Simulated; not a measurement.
## Y (P6_3/mmc, 2 atoms in the cell): optical mode 2 B1g against strain, fitted and tested on a withheld row

System: Y (P6_3/mmc, 2 atoms in the cell), 2 Y in the cell. From the study “Y (P6_3/mmc, 2 atoms in the cell): modes against uniaxial strain along c”.

Method: DFT LDA, scalar-relativistic, plane waves, PAW; PAW set soft_1. Settings shared by all rows: cutoff 420 eV, 15×15×8 k-mesh. These are harmonic frequencies at zero temperature: anharmonic shifts, linewidths and thermal expansion are left out. The PAW files were made for PBE; the program adapts parts of them to the functional of the run, but their partial waves stay those of PBE, an approximation that was not tested in this session. Only the zone centre was solved, so an instability at another wavevector cannot show here.

Optical modes are counted from below at rest and tracked from member to member by their patterns, and modes that stay within 0.3 cm⁻¹ of each other stand once; labels, where given, are those at rest; the edges not held and the atoms are relaxed in each cell; all runs use 15×15×8 k points and Methfessel-Paxton smearing of 0.2 eV.

Computed values, one withheld:

```
strain (%)  optical mode 2 B1g (cm⁻¹)
        -4                     183.10
        -3                     176.14
        -2                     168.68
        -1                     160.92
         0                     153.05
         1                     145.27
         2                     137.73
         3                     130.51
         4                          ?
```

**Question.** Fit the rows given and predict the optical mode 2 B1g at strain = 4 %.

**Law.** A mode that keeps its pattern shifts smoothly with strain, linearly at first; a cubic holds the slope and its change. In symbols, ω = c0 + c1 x + c2 x² + c3 x³, x in %, with optical mode 2 B1g in cm⁻¹.

**Fit.** Least squares on 8 rows gives c0 = 153.072, c1 = -7.8585, c2 = 0.027944 and c3 = 0.028788.

```
strain (%)  computed      fit  computed − fit
        -4    183.10  183.111          -0.011
        -3    176.14  176.122           0.018
        -2    168.68  168.670           0.010
        -1    160.92  160.930          -0.010
         0    153.05  153.072          -0.022
         1    145.27  145.270           0.000
         2    137.73  137.697           0.033
         3    130.51  130.525          -0.015
```

At zero strain the mode shifts by -7.86 cm⁻¹, or -5.13 %, for each percent of strain.

**Prediction.** At strain = 4 % the law predicts 123.928 cm⁻¹. The computed value is 123.64 cm⁻¹, 0.288 below the prediction (0.2 % of it). The row lies beyond the fitted rows, so this is an extrapolation. The miss is 16 times the rms residual of the fit, 0.017.

Wall times in the study that this comes from, which may hold more runs than are used here (LDA, Y, 2 atoms, k-mesh 15×15×8, cutoff 420 eV), all on 4 threads of AMD EPYC (Zen 3), shared host:

| run | runs | wall time |
| --- | --- | --- |
| cell relaxation | 11 | 7 to 30 s each |
| DFPT phonons | 9 | 35 to 46 s each |

[Logs are printed without paths, hosts, clocks, repeated set-up lines and the standing remarks that a program may print on its own settings, such as how far it seeks lower states.]

[Hosts, paths, dates, database ids (printed as entryN), source tags and the programs' standing remarks are cut or masked in the printed files.]
